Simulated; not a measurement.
# V_Cs (+1) in a 60-atom cell of CsCaF3 (Pm-3m)

One charge state (+1) of a vacancy in CsCaF3 (Pm-3m), run in a cell of 60 host atoms with 1 Cs taken out.

Main program and level: unnamed code; plane-wave PAW DFT, PBEsol; relaxation and single points of a defect supercell at fixed charge in a uniform background.

## (1) The structure

The cell holds 59 atoms: 11 Cs, 12 Ca and 36 F. Its edges and angles: a = 10.048 Å, b = 12.710 Å, c = 8.987 Å, α = 90.0°, β = 90.0°, γ = 108.4°. It derives from CsCaF3 (space group Pm-3m). Nearest the centre at fractional (0.667, 0.667, 0.500): F42 at 3.18 Å, F56 at 3.18 Å, F57 at 3.18 Å, F30 at 3.18 Å, F53 at 3.18 Å, F39 at 3.18 Å, F38 at 3.18 Å, F52 at 3.18 Å. The cell carries charge +1.

Coordinates:

```xyz
59
Lattice="8.9875 4.4937 0.0000 -8.9875 8.9875 0.0000 0.0000 0.0000 8.9875" Properties=species:S:1:pos:R:3 pbc="T T T"
Cs    0.0000    0.0000    0.0000
Cs    0.0000    4.4937    0.0000
Cs    4.4937    4.4937    0.0000
Ca   -2.2469    2.2469    2.2469
Ca    2.2469    2.2469    2.2469
Ca    2.2469    6.7406    2.2469
F     0.0000    2.2469    2.2469
F     4.4937    2.2469    2.2469
F     4.4937    6.7406    2.2469
F    -2.2469    4.4937    2.2469
F     2.2469    4.4937    2.2469
F     6.7406    4.4937    2.2469
F    -2.2469    2.2469    0.0000
F     2.2469    2.2469    0.0000
F     2.2469    6.7406    0.0000
Cs    0.0000    0.0000    4.4937
Cs    0.0000    4.4937    4.4937
Cs    4.4937    4.4937    4.4937
Ca   -2.2469    2.2469    6.7406
Ca    2.2469    2.2469    6.7406
Ca    2.2469    6.7406    6.7406
F     0.0000    2.2469    6.7406
F     4.4937    2.2469    6.7406
F     4.4937    6.7406    6.7406
F    -2.2469    4.4937    6.7406
F     2.2469    4.4937    6.7406
F     6.7406    4.4937    6.7406
F    -2.2469    2.2469    4.4937
F     2.2469    2.2469    4.4937
F     2.2469    6.7406    4.4937
Cs   -4.4937    4.4937    0.0000
Cs   -4.4937    8.9875    0.0000
Cs    0.0000    8.9875    0.0000
Ca   -6.7406    6.7406    2.2469
Ca   -2.2469    6.7406    2.2469
Ca   -2.2469   11.2343    2.2469
F    -4.4937    6.7406    2.2469
F     0.0000    6.7406    2.2469
F     0.0000   11.2343    2.2469
F    -6.7406    8.9875    2.2469
F    -2.2469    8.9875    2.2469
F     2.2469    8.9875    2.2469
F    -6.7406    6.7406    0.0000
F    -2.2469    6.7406    0.0000
F    -2.2469   11.2343    0.0000
Cs   -4.4937    4.4937    4.4937
Cs   -4.4937    8.9875    4.4937
Ca   -6.7406    6.7406    6.7406
Ca   -2.2469    6.7406    6.7406
Ca   -2.2469   11.2343    6.7406
F    -4.4937    6.7406    6.7406
F     0.0000    6.7406    6.7406
F     0.0000   11.2343    6.7406
F    -6.7406    8.9875    6.7406
F    -2.2469    8.9875    6.7406
F     2.2469    8.9875    6.7406
F    -6.7406    6.7406    4.4937
F    -2.2469    6.7406    4.4937
F    -2.2469   11.2343    4.4937
```

The host's dielectric constants go in as inputs: 2.41 for the electrons alone, 9.75 with the ions, from a response run on this crystal (DFPT, PBEsol) at that run's own cell.

The cell's shortest repeat is 9.0 Å.

## (2) Relaxation, PBEsol

Each atom starts 0.05 Å or so off its site in a random direction: a symmetric start keeps its symmetry, and would miss off-centre moves and Jahn–Teller distortions. Forces are taken at one point at (¼, ¼, ¼). The cell holds 1 electron fewer than the neutral one, with a uniform background that keeps it neutral on the whole.

A first try with fixed occupations did not converge (100 cycles in all, 42 s). This run has a Fermi–Dirac width of 0.01 eV.

qp1.relax_smeared/input.yaml reads:

```yaml
crystal:
  lattice:
    - [8.98746522, 4.49373261, 0.0]
    - [-4.49373261, 4.49373261, 0.0]
    - [0.0, 0.0, 4.49373261]
  atoms:
    - { symbol: Cs, position: [0.0, 0.0, 0.0] }
    - { symbol: Cs, position: [0.33333333, 0.66666667, 0.0] }
    - { symbol: Cs, position: [0.66666667, 0.33333333, 0.0] }
    - { symbol: Ca, position: [0.0, 0.5, 0.5] }
    - { symbol: Ca, position: [0.33333333, 0.16666667, 0.5] }
    - { symbol: Ca, position: [0.66666667, 0.83333333, 0.5] }
    - { symbol: F, position: [0.16666667, 0.33333333, 0.5] }
    - { symbol: F, position: [0.5, 0.0, 0.5] }
    - { symbol: F, position: [0.83333333, 0.66666667, 0.5] }
    - { symbol: F, position: [0.16666667, 0.83333333, 0.5] }
    - { symbol: F, position: [0.5, 0.5, 0.5] }
    - { symbol: F, position: [0.83333333, 0.16666667, 0.5] }
    - { symbol: F, position: [0.0, 0.5, 0.0] }
    - { symbol: F, position: [0.33333333, 0.16666667, 0.0] }
    - { symbol: F, position: [0.66666667, 0.83333333, 0.0] }
  supercell: [1, 2, 2]
  defects: [{ vacancy: 47 }]
total_charge: 1
basis:
  ecutwfc: 420
  xc_grid: 2
hamiltonian:
  xc: pbesol
kpoints:
  mp_grid: { grid: [1, 1, 1], shift: [0.25, 0.25, 0.25] }
scf:
  occupations: { method: fermi_dirac, width: 0.01 }
  max_iter: 100
output:
  forces: true
  charged_corrections: { epsilon: 2.41, static_epsilon: 9.75 }
relax:
  f_tol: 0.02
  max_steps: 80
  random_displacement: { amplitude: 0.05, seed: 9969 }
checkpoint:
  write: "../qp1.relax_smeared.run"
  compress: false
  write_wavefunctions: true
  write_every: 100000
```

Started as:

```sh
> dft run input.yaml --threads 4 --pin off --max-ram 7536MiB --backend cpu --events-out ev --progress --plain --runs-dir out
```

Numbers of over 12 decimals in the logs are rounded to 6 here.

What it wrote:

```text
[... repeated set-up lines and file paths are left out, and long positions are rounded to six places ...]
Engine: dft, x86_64-unknown-linux-gnu
Pseudopotentials: kind: paw
Pseudopotential: Cs, paw, valence charge 9, recommended cutoff 420 eV (normal), Cs.paw
Pseudopotential: Ca, paw, valence charge 10, recommended cutoff 420 eV (normal), Ca.paw
Pseudopotential: F, paw, valence charge 7, recommended cutoff 420 eV (normal), F.paw
Functional definition: PBEsol
  exchange = pbesol_x
  correlation = pbesol_c
Crystal: 59 atoms, lattice volume = 1088.937 Å³
Basis set: ecut = 420 eV, 21293 PW (Γ), exchange–correlation on 144×180×128 points (8 copies of the dense FFT grid, shifted against one another)
Bands: 294, of which v1, the nominal top of the filled ones, is band 235 counted from 1 (234 counted from 0)
Symmetry: 1 space group operations
k-points: 1
Non-local potential: Cs, projectors of the file, l = 0: 3, l = 1: 2, l = 2: 2, l = 3: 2
Non-local potential: Ca, projectors of the file, l = 0: 3, l = 1: 2, l = 2: 2
Non-local potential: F, projectors of the file, l = 0: 2, l = 1: 2, l = 2: 1
PAW form: soft (Blöchl's): semilocal exchange-correlation on the pseudo side does not see the compensation charge
PAW frozen core: Cs, regenerated for the run's functional, and the local potential with it (the file was generated under x = pbe(κ = 0.804, μ = 0.219515), c = pbe(β = 0.066725))
PAW frozen core: Ca, regenerated for the run's functional, and the local potential with it (the file was generated under x = pbe(κ = 0.804, μ = 0.219515), c = pbe(β = 0.066725))
PAW frozen core: F, regenerated for the run's functional, and the local potential with it (the file was generated under x = pbe(κ = 0.804, μ = 0.219515), c = pbe(β = 0.066725))
PAW one-centre angular grid: Cs, 194 points (default); XC on 64 Gauss nodes
PAW one-centre angular grid: Ca, 110 points (default); XC on 64 Gauss nodes
PAW one-centre angular grid: F, 110 points (default); XC on 64 Gauss nodes
Initial density: superposition of atomic densities (neutral atoms scaled as one to the charged cell's electrons: chi_scale 0, normalization atom), corrected by the library's trained network
Initial wavefunctions: pseudopotential atomic-orbital guess
Functional: x = pbesol(κ = 0.804, μ = 0.123457), c = pbesol(β = 0.046)
SCF iter   1: F=—  HF=-111888.909985 eV  |F-HF|=—  |Δ(HF+E_count)|=         —  Δρ=3.68e-2  dr2=1.77e1  ethr=1.77e-3  ⟨swp⟩=10.0  Hψ=1544  notcnv=0  defer=5
preconditioner: auto → LDOS  [insulator: Δε(μ)=0.095 eV  Ē_g=16.511 eV  σ=0.010 eV  W_gap=0.98  n_scr=240 (ndim 8)  ℏωp=23.8 eV  f_vac=0.058  D(μ)=3.36/eV (n_scr^D=8)  ε∞_Penn≈3.1  β→1.0]
SCF iter   2: F=—  HF=-111889.074796 eV  |F-HF|=—  |Δ(HF+E_count)|=   1.65e-1  Δρ=6.00e-2  dr2=2.91e1  ethr=1.77e-3  ⟨swp⟩=3.0  Hψ=540  notcnv=0  defer=54
SCF iter   3: F=—  HF=-111889.256215 eV  |F-HF|=—  |Δ(HF+E_count)|=   1.81e-1  Δρ=3.18e-2  dr2=9.33e0  ethr=1.77e-3  ⟨swp⟩=3.0  Hψ=470  notcnv=0  defer=54
SCF iter   4: F=—  HF=-111888.649786 eV  |F-HF|=—  |Δ(HF+E_count)|=   6.06e-1  Δρ=2.95e-2  dr2=9.50e0  ethr=1.77e-3  ⟨swp⟩=2.0  Hψ=567  notcnv=0  defer=54
SCF iter   5: F=—  HF=-111888.479447 eV  |F-HF|=—  |Δ(HF+E_count)|=   1.70e-1  Δρ=2.59e-2  dr2=7.53e0  ethr=1.77e-3  ⟨swp⟩=1.0  Hψ=339  notcnv=0  defer=54
SCF iter   6: F=—  HF=-111888.180194 eV  |F-HF|=—  |Δ(HF+E_count)|=   2.99e-1  Δρ=1.93e-2  dr2=4.73e0  ethr=1.60e-3  ⟨swp⟩=1.0  Hψ=240  notcnv=0  defer=54
SCF iter   7: F=—  HF=-111888.048338 eV  |F-HF|=—  |Δ(HF+E_count)|=   1.32e-1  Δρ=1.83e-2  dr2=3.66e0  ethr=1.01e-3  ⟨swp⟩=1.0  Hψ=339  notcnv=0  defer=54
SCF iter   8: F=—  HF=-111887.951130 eV  |F-HF|=—  |Δ(HF+E_count)|=   9.72e-2  Δρ=1.62e-2  dr2=3.20e0  ethr=7.79e-4  ⟨swp⟩=1.0  Hψ=240  notcnv=0  defer=54
SCF iter   9: F=—  HF=-111887.868403 eV  |F-HF|=—  |Δ(HF+E_count)|=   8.27e-2  Δρ=1.16e-2  dr2=1.63e0  ethr=6.81e-4  ⟨swp⟩=1.0  Hψ=240  notcnv=0  defer=54
SCF iter  10: F=—  HF=-111887.876008 eV  |F-HF|=—  |Δ(HF+E_count)|=   7.60e-3  Δρ=2.00e-2  dr2=4.36e0  ethr=3.46e-4  ⟨swp⟩=2.0  Hψ=245  notcnv=0  defer=54  recentre
SCF iter  11: F=—  HF=-111887.854073 eV  |F-HF|=—  |Δ(HF+E_count)|=   2.19e-2  Δρ=1.14e-2  dr2=1.71e0  ethr=3.46e-4  ⟨swp⟩=1.0  Hψ=339  notcnv=0  defer=54
SCF iter  12: F=—  HF=-111887.827254 eV  |F-HF|=—  |Δ(HF+E_count)|=   2.68e-2  Δρ=1.11e-2  dr2=1.80e0  ethr=3.46e-4  ⟨swp⟩=1.0  Hψ=240  notcnv=0  defer=54
SCF iter  13: F=—  HF=-111887.818736 eV  |F-HF|=—  |Δ(HF+E_count)|=   8.52e-3  Δρ=1.23e-2  dr2=2.08e0  ethr=3.46e-4  ⟨swp⟩=1.0  Hψ=240  notcnv=0  defer=54
SCF iter  14: F=—  HF=-111887.799791 eV  |F-HF|=—  |Δ(HF+E_count)|=   1.89e-2  Δρ=4.44e-3  dr2=2.23e-1  ethr=3.46e-4  ⟨swp⟩=1.0  Hψ=240  notcnv=0  defer=54
SCF iter  15: F=—  HF=-111887.792759 eV  |F-HF|=—  |Δ(HF+E_count)|=   7.03e-3  Δρ=2.65e-3  dr2=8.02e-2  ethr=4.75e-5  ⟨swp⟩=1.0  Hψ=240  notcnv=0  defer=54
SCF iter  16: F=—  HF=-111887.789989 eV  |F-HF|=—  |Δ(HF+E_count)|=   2.77e-3  Δρ=4.22e-3  dr2=1.98e-1  ethr=1.71e-5  ⟨swp⟩=2.0  Hψ=244  notcnv=0  defer=54  recentre
SCF iter  17: F=—  HF=-111887.787839 eV  |F-HF|=—  |Δ(HF+E_count)|=   2.15e-3  Δρ=1.69e-3  dr2=4.60e-2  ethr=1.71e-5  ⟨swp⟩=1.0  Hψ=240  notcnv=0  defer=54
SCF iter  18: F=—  HF=-111887.788429 eV  |F-HF|=—  |Δ(HF+E_count)|=   5.90e-4  Δρ=4.43e-3  dr2=2.68e-1  ethr=9.79e-6  ⟨swp⟩=2.0  Hψ=244  notcnv=0  defer=54  recentre
SCF iter  19: F=—  HF=-111887.785908 eV  |F-HF|=—  |Δ(HF+E_count)|=   2.52e-3  Δρ=1.61e-3  dr2=3.30e-2  ethr=9.79e-6  ⟨swp⟩=1.0  Hψ=240  notcnv=0  defer=54
SCF iter  20: F=—  HF=-111887.785136 eV  |F-HF|=—  |Δ(HF+E_count)|=   7.72e-4  Δρ=8.83e-4  dr2=9.26e-3  ethr=7.02e-6  ⟨swp⟩=1.0  Hψ=240  notcnv=0  defer=54
SCF iter  21: F=—  HF=-111887.785062 eV  |F-HF|=—  |Δ(HF+E_count)|=   7.40e-5  Δρ=5.71e-4  dr2=2.42e-3  ethr=1.97e-6  ⟨swp⟩=1.0  Hψ=294  notcnv=0  defer=54
SCF iter  22: F=—  HF=-111887.785018 eV  |F-HF|=—  |Δ(HF+E_count)|=   4.48e-5  Δρ=4.00e-4  dr2=1.11e-3  ethr=5.15e-7  ⟨swp⟩=1.0  Hψ=240  notcnv=0  defer=54
SCF iter  23: F=—  HF=-111887.785092 eV  |F-HF|=—  |Δ(HF+E_count)|=   7.42e-5  Δρ=6.65e-4  dr2=6.12e-3  ethr=2.37e-7  ⟨swp⟩=1.0  Hψ=240  notcnv=0  defer=54  recentre
SCF iter  24: F=—  HF=-111887.785038 eV  |F-HF|=—  |Δ(HF+E_count)|=   5.39e-5  Δρ=3.18e-4  dr2=1.03e-3  ethr=2.37e-7  ⟨swp⟩=1.0  Hψ=240  notcnv=0  defer=54
SCF iter  25: F=—  HF=-111887.785052 eV  |F-HF|=—  |Δ(HF+E_count)|=   1.40e-5  Δρ=2.13e-4  dr2=6.18e-4  ethr=2.20e-7  ⟨swp⟩=1.0  Hψ=240  notcnv=0  defer=54
SCF iter  26: F=—  HF=-111887.785055 eV  |F-HF|=—  |Δ(HF+E_count)|=   2.71e-6  Δρ=1.60e-4  dr2=2.00e-4  ethr=1.31e-7  ⟨swp⟩=1.0  Hψ=240  notcnv=0  defer=54
SCF iter  27: F=—  HF=-111887.785070 eV  |F-HF|=—  |Δ(HF+E_count)|=   1.54e-5  Δρ=2.26e-4  dr2=6.59e-4  ethr=4.25e-8  ⟨swp⟩=1.0  Hψ=240  notcnv=0  defer=54  recentre
SCF iter  28: F=—  HF=-111887.785065 eV  |F-HF|=—  |Δ(HF+E_count)|=   4.50e-6  Δρ=1.95e-4  dr2=4.91e-4  ethr=4.25e-8  ⟨swp⟩=1.0  Hψ=240  notcnv=0  defer=54
SCF iter  29: F=—  HF=-111887.785067 eV  |F-HF|=—  |Δ(HF+E_count)|=   1.72e-6  Δρ=6.07e-5  dr2=3.84e-5  ethr=4.25e-8  ⟨swp⟩=1.0  Hψ=240  notcnv=0  defer=54
SCF iter  30: F=—  HF=-111887.785071 eV  |F-HF|=—  |Δ(HF+E_count)|=   4.10e-6  Δρ=4.78e-5  dr2=2.98e-5  ethr=8.17e-9  ⟨swp⟩=1.0  Hψ=240  notcnv=0  defer=54
SCF iter  31: F=—  HF=-111887.785073 eV  |F-HF|=—  |Δ(HF+E_count)|=   2.14e-6  Δρ=7.71e-5  dr2=7.69e-5  ethr=6.35e-9  ⟨swp⟩=1.0  Hψ=240  notcnv=0  defer=54  recentre
SCF iter  32: F=—  HF=-111887.785073 eV  |F-HF|=—  |Δ(HF+E_count)|=   2.18e-7  Δρ=7.28e-5  dr2=7.27e-5  ethr=6.35e-9  ⟨swp⟩=1.0  Hψ=240  notcnv=0  defer=54
SCF iter  33: F=—  HF=-111887.785073 eV  |F-HF|=—  |Δ(HF+E_count)|=   1.02e-7  Δρ=4.21e-5  dr2=2.38e-5  ethr=6.35e-9  ⟨swp⟩=1.0  Hψ=240  notcnv=0  defer=54
SCF iter  34: F=-111887.785068 eV  HF=-111887.785073 eV  |F-HF|=4.91e-6  |Δ(HF+E_count)|=   1.23e-7  Δρ=2.25e-5  dr2=5.76e-6  ethr=2.13e-9  ⟨swp⟩=2.0  Hψ=659  notcnv=0
SCF 1 converged in 34 iterations: F = -111887.785068 eV  dr2 = 5.76e-6
  greatest PAW one-centre occupation: 0.996 electrons in one spin orbital (limit 2), on the Ca atom at site 34 (counted from 0), in its partial waves of l = 0
relax step   1: F+E_penalty+E_count = -111887.78506807 eV  Δ(F+E_penalty+E_count) = +0.000e0 eV  max|allowed force component| = 7.340e-1 eV/Å  Δτ_max = 0.0000 Å  (34 SCF iters, dr2 threshold 1.00e-5 eV, accepted)
[... the SCF cycles and remarks between the steps are left out from here to the last step ...]
relax step   2: F+E_penalty+E_count = -111888.27409117 eV  Δ(F+E_penalty+E_count) = -4.890e-1 eV  max|allowed force component| = 3.421e-1 eV/Å  Δτ_max = 0.1947 Å  (23 SCF iters, dr2 threshold 3.37e-5 eV, accepted)
relax step   3: F+E_penalty+E_count = -111888.40311493 eV  Δ(F+E_penalty+E_count) = -1.290e-1 eV  max|allowed force component| = 1.275e-2 eV/Å  Δτ_max = 0.0885 Å  (22 SCF iters, dr2 threshold 7.31e-6 eV, accepted)
iter 1 solved again at ethr=1.23e-9 eV; its pass at ethr=3.10e-3 eV (dr2=5.77e-6 eV) is discarded
SCF iter   1: F=—  HF=-111888.405252 eV  |F-HF|=—  |Δ(HF+E_count)|=         —  Δρ=2.10e-5  dr2=5.77e-6  ethr=1.23e-9  ⟨swp⟩=1.0  Hψ=819  notcnv=0  defer=52
SCF iter   2: F=—  HF=-111888.403120 eV  |F-HF|=—  |Δ(HF+E_count)|=   2.13e-3  Δρ=2.25e-5  dr2=4.53e-6  ethr=1.23e-9  ⟨swp⟩=2.0  Hψ=478  notcnv=0  defer=52
SCF iter   3: F=—  HF=-111888.403120 eV  |F-HF|=—  |Δ(HF+E_count)|=   6.70e-8  Δρ=1.55e-5  dr2=3.15e-6  ethr=9.64e-10  ⟨swp⟩=1.0  Hψ=242  notcnv=0  defer=52
SCF iter   4: F=—  HF=-111888.403120 eV  |F-HF|=—  |Δ(HF+E_count)|=   6.72e-8  Δρ=1.38e-5  dr2=2.42e-6  ethr=6.71e-10  ⟨swp⟩=1.0  Hψ=242  notcnv=0  defer=52
SCF iter   5: F=—  HF=-111888.403120 eV  |F-HF|=—  |Δ(HF+E_count)|=   2.87e-7  Δρ=9.83e-6  dr2=8.32e-7  ethr=5.14e-10  ⟨swp⟩=1.0  Hψ=242  notcnv=0  defer=52
SCF iter   6: F=—  HF=-111888.403120 eV  |F-HF|=—  |Δ(HF+E_count)|=   1.32e-7  Δρ=7.10e-6  dr2=5.01e-7  ethr=1.77e-10  ⟨swp⟩=1.0  Hψ=242  notcnv=0  defer=52
SCF iter   7: F=—  HF=-111888.403120 eV  |F-HF|=—  |Δ(HF+E_count)|=   2.74e-8  Δρ=5.74e-6  dr2=3.90e-7  ethr=1.07e-10  ⟨swp⟩=2.0  Hψ=325  notcnv=0  defer=52
SCF iter   8: F=—  HF=-111888.403120 eV  |F-HF|=—  |Δ(HF+E_count)|=   1.49e-8  Δρ=4.14e-6  dr2=1.77e-7  ethr=8.29e-11  ⟨swp⟩=1.0  Hψ=242  notcnv=0  defer=52
SCF iter   9: F=-111888.403120 eV  HF=-111888.403120 eV  |F-HF|=7.56e-8  |Δ(HF+E_count)|=   3.64e-8  Δρ=2.38e-6  dr2=8.64e-8  ethr=2.13e-11  ⟨swp⟩=2.0  Hψ=635  notcnv=0
SCF 4 converged in 9 iterations: F = -111888.403120 eV  dr2 = 8.64e-8
relax step   4: F+E_penalty+E_count = -111888.40311961 eV  Δ(F+E_penalty+E_count) = -4.679e-6 eV  max|allowed force component| = 1.246e-2 eV/Å  Δτ_max = 0.0000 Å  (9 SCF iters, accepted)
NSCF: frozen V_eff on 1 k-points
the band table was solved once a step of the walk had ended and its energy, with any forces and stress, was formed, with the checks that follow a solve (1254 applications of the Hamiltonian). They found nothing against the state; [...]
SCF converged after 9 iterations
Free energy (F): -111888.403120 eV
Harris-Foulkes:  -111888.403120 eV  (|F-HF|=7.56e-8)
Internal energy: -111888.353580 eV  (E = F + TS)
E sigma→0 (E₀):  -111888.378350 eV
Entropy (-TS):   -0.049539 eV (-0.840 meV/atom)
Fermi energy:    2.109976 eV
--- Per-component energies (eV) ---
  E_band       = -3165.684968
  E_kinetic    = 12340.496003
  E_local      = -35414.268324  (includes V_loc(G=0)·N_el)
  E_nonlocal   = 3772.931977
  E_hartree    = 13312.007742
  E_xc         = -6381.408281
  E_vxc        = -7109.652955  (∫ρ·V_xc dr)
  E_paw        = -71826.324248  (= ΣΔE_a)
  E_vpaw       = -3379.283319  (= ΣTr[D̂ρ^β])
  E_aug_tail   = 0.072947  (compensation charges beyond the density's cutoff)
  E_ewald      = -27696.400623
  E_core_change = 4.539227  (= ΣΔE_core)
  E_smearing   = -0.049539  (= −TS)
  E_closure    = 0.000000  (closes the sum)
  E_deformation_potential = 14.044822  (in the stress; not in F)
  Σ components = -111888.403120   (vs F -111888.403120, Δ=0.00e0)
--- Forces (eV/Å), atoms counted from 1 ---
  atom   1  Cs     0.00193509     0.00352426    -0.00133119
  atom   2  Cs    -0.00085569    -0.00423985    -0.00016090
  [... 27 atoms left out ...]
  atom  30  F     -0.00303679     0.00185144     0.00701521
  [... 7 atoms left out ...]
  atom  38  F     -0.00237603     0.00136225    -0.00464120
  atom  39  F      0.00082259     0.00041075     0.00155398
  [... 2 atoms left out ...]
  atom  42  F      0.00565987     0.00123074    -0.00445304
  [... 9 atoms left out ...]
  atom  52  F     -0.00169668    -0.00116277     0.00244262
  atom  53  F      0.00329089     0.00023940     0.00100695
  [... 1 atom left out ...]
  atom  55  F      0.00009743    -0.00163623     0.00226320
  atom  56  F     -0.00170312     0.00172628     0.00596956
  atom  57  F      0.00544974     0.00194204    -0.00454923
  [... 1 atom left out ...]
  atom  59  F      0.00064833    -0.00160067    -0.00062635
  max |Σ_I F_I| component: 5.38e-5 eV/Å
--- Charged-cell corrections in eV (Makov–Payne, q = +1.000 e, ε = 9.750) ---
  F (periodic)     = -111888.403120  (uncorrected; the corrections below are reported, never added to it)
  E_corr1          = +0.199289  (monopole, q²α_M/2εL)
  F Makov-Payne    = -111888.203830  (F + E_corr1; no measured alignment; for a localised charge, not one spread in a band: unchecked)
  no potential alignment in this run, which stands beside a crystal: run the host's input off dft write-host-input, and read the two finished runs by dft place-levels (neither reads a slab, a wire or a sheet, whose cell leaves a vacuum)
--- Band table (eV) ---
  k-point 0: bands = ["-33.1537", "-33.1514", "-33.1503", "-33.1480", [... 286 left out ...] "12.0815", "12.1033", "12.1546", "12.2098"]
--- Relaxed structure (4 steps of the walk, 4 accepted, 0 SCFs on fresh bases) ---
  F+E_penalty+E_count = -111888.40311961 eV   max|allowed force component| = 1.246e-2 eV/Å
  atoms:
    - { symbol: Cs, position: [6.37441512666481e-5, 0.000578, -0.000139] }
    - { symbol: Cs, position: [0.332328, 0.332527, -0.000232] }
    [... 27 atoms left out ...]
    - { symbol: F, position: [0.665099, 0.405819, 0.499609] }
    [... 7 atoms left out ...]
    - { symbol: F, position: [0.491633, 0.492319, 0.239502] }
    - { symbol: F, position: [0.840289, 0.840227, 0.238383] }
    [... 2 atoms left out ...]
    - { symbol: F, position: [0.838983, 0.579936, 0.238669] }
    [... 9 atoms left out ...]
    - { symbol: F, position: [0.492370, 0.492792, 0.760262] }
    - { symbol: F, position: [0.840490, 0.840621, 0.760829] }
    [... 1 atom left out ...]
    - { symbol: F, position: [0.492885, 0.753312, 0.761029] }
    - { symbol: F, position: [0.839356, 0.579934, 0.759878] }
    - { symbol: F, position: [0.014224, 0.753471, 0.499770] }
    [... 1 atom left out ...]
    - { symbol: F, position: [0.667431, 0.926711, 0.499683] }
```

Run time: 60 s. Hardware: 4 threads of Intel Xeon 6975P-C (Granite Rapids), shared host; peak memory 2.1 GiB.

Relaxation path:

```csv
step,energy less that of the first step (eV),largest force component (eV/Å)
1,0.0000,0.7340
2,-0.4890,0.3421
3,-0.6180,0.0128
4,-0.6181,0.0125
```

The atoms that moved most (Å, from the sites as typed, ahead of the random displacement, the mean shift of all atoms taken out):

```csv
atom,dx,dy,dz,length
F53,0.002,0.101,0.100,0.142
F58,-0.103,-0.099,0.001,0.142
F39,0.003,0.097,-0.102,0.141
F57,0.099,0.099,0.001,0.140
F38,-0.003,-0.103,-0.092,0.138
F55,-0.091,0.002,0.102,0.137
F52,-0.001,-0.095,0.095,0.134
F30,0.086,-0.101,-0.001,0.132
```

The largest force component ends at 0.0125 eV/Å, within the tolerance of 0.02 eV/Å. The energy fell by 0.62 eV, counted from the randomly displaced start.

The atoms nearest to the centre after the run:

```csv
atom,distance (Å)
F56,3.300
F59,3.303
F42,3.307
F30,3.310
F52,3.313
F41,3.313
F57,3.313
F55,3.314
F53,3.315
F39,3.317
F38,3.320
F58,3.325
```

(Continued in part 2 of 2.)

[Logs are printed without paths, hosts, clocks, repeated set-up lines and the standing remarks that a program may print on its own settings, such as how far it seeks lower states.]

[Hosts, paths, dates, database ids (printed as entryN), source tags and the programs' standing remarks are cut or masked in the printed files.]

[A defect's name tells the site on which it was built; relaxed atoms can leave that site.]

[For some hosts the program warned that the k-mesh of the response run may be too coarse for force constants and the static dielectric constant; such warnings are not shown here.]
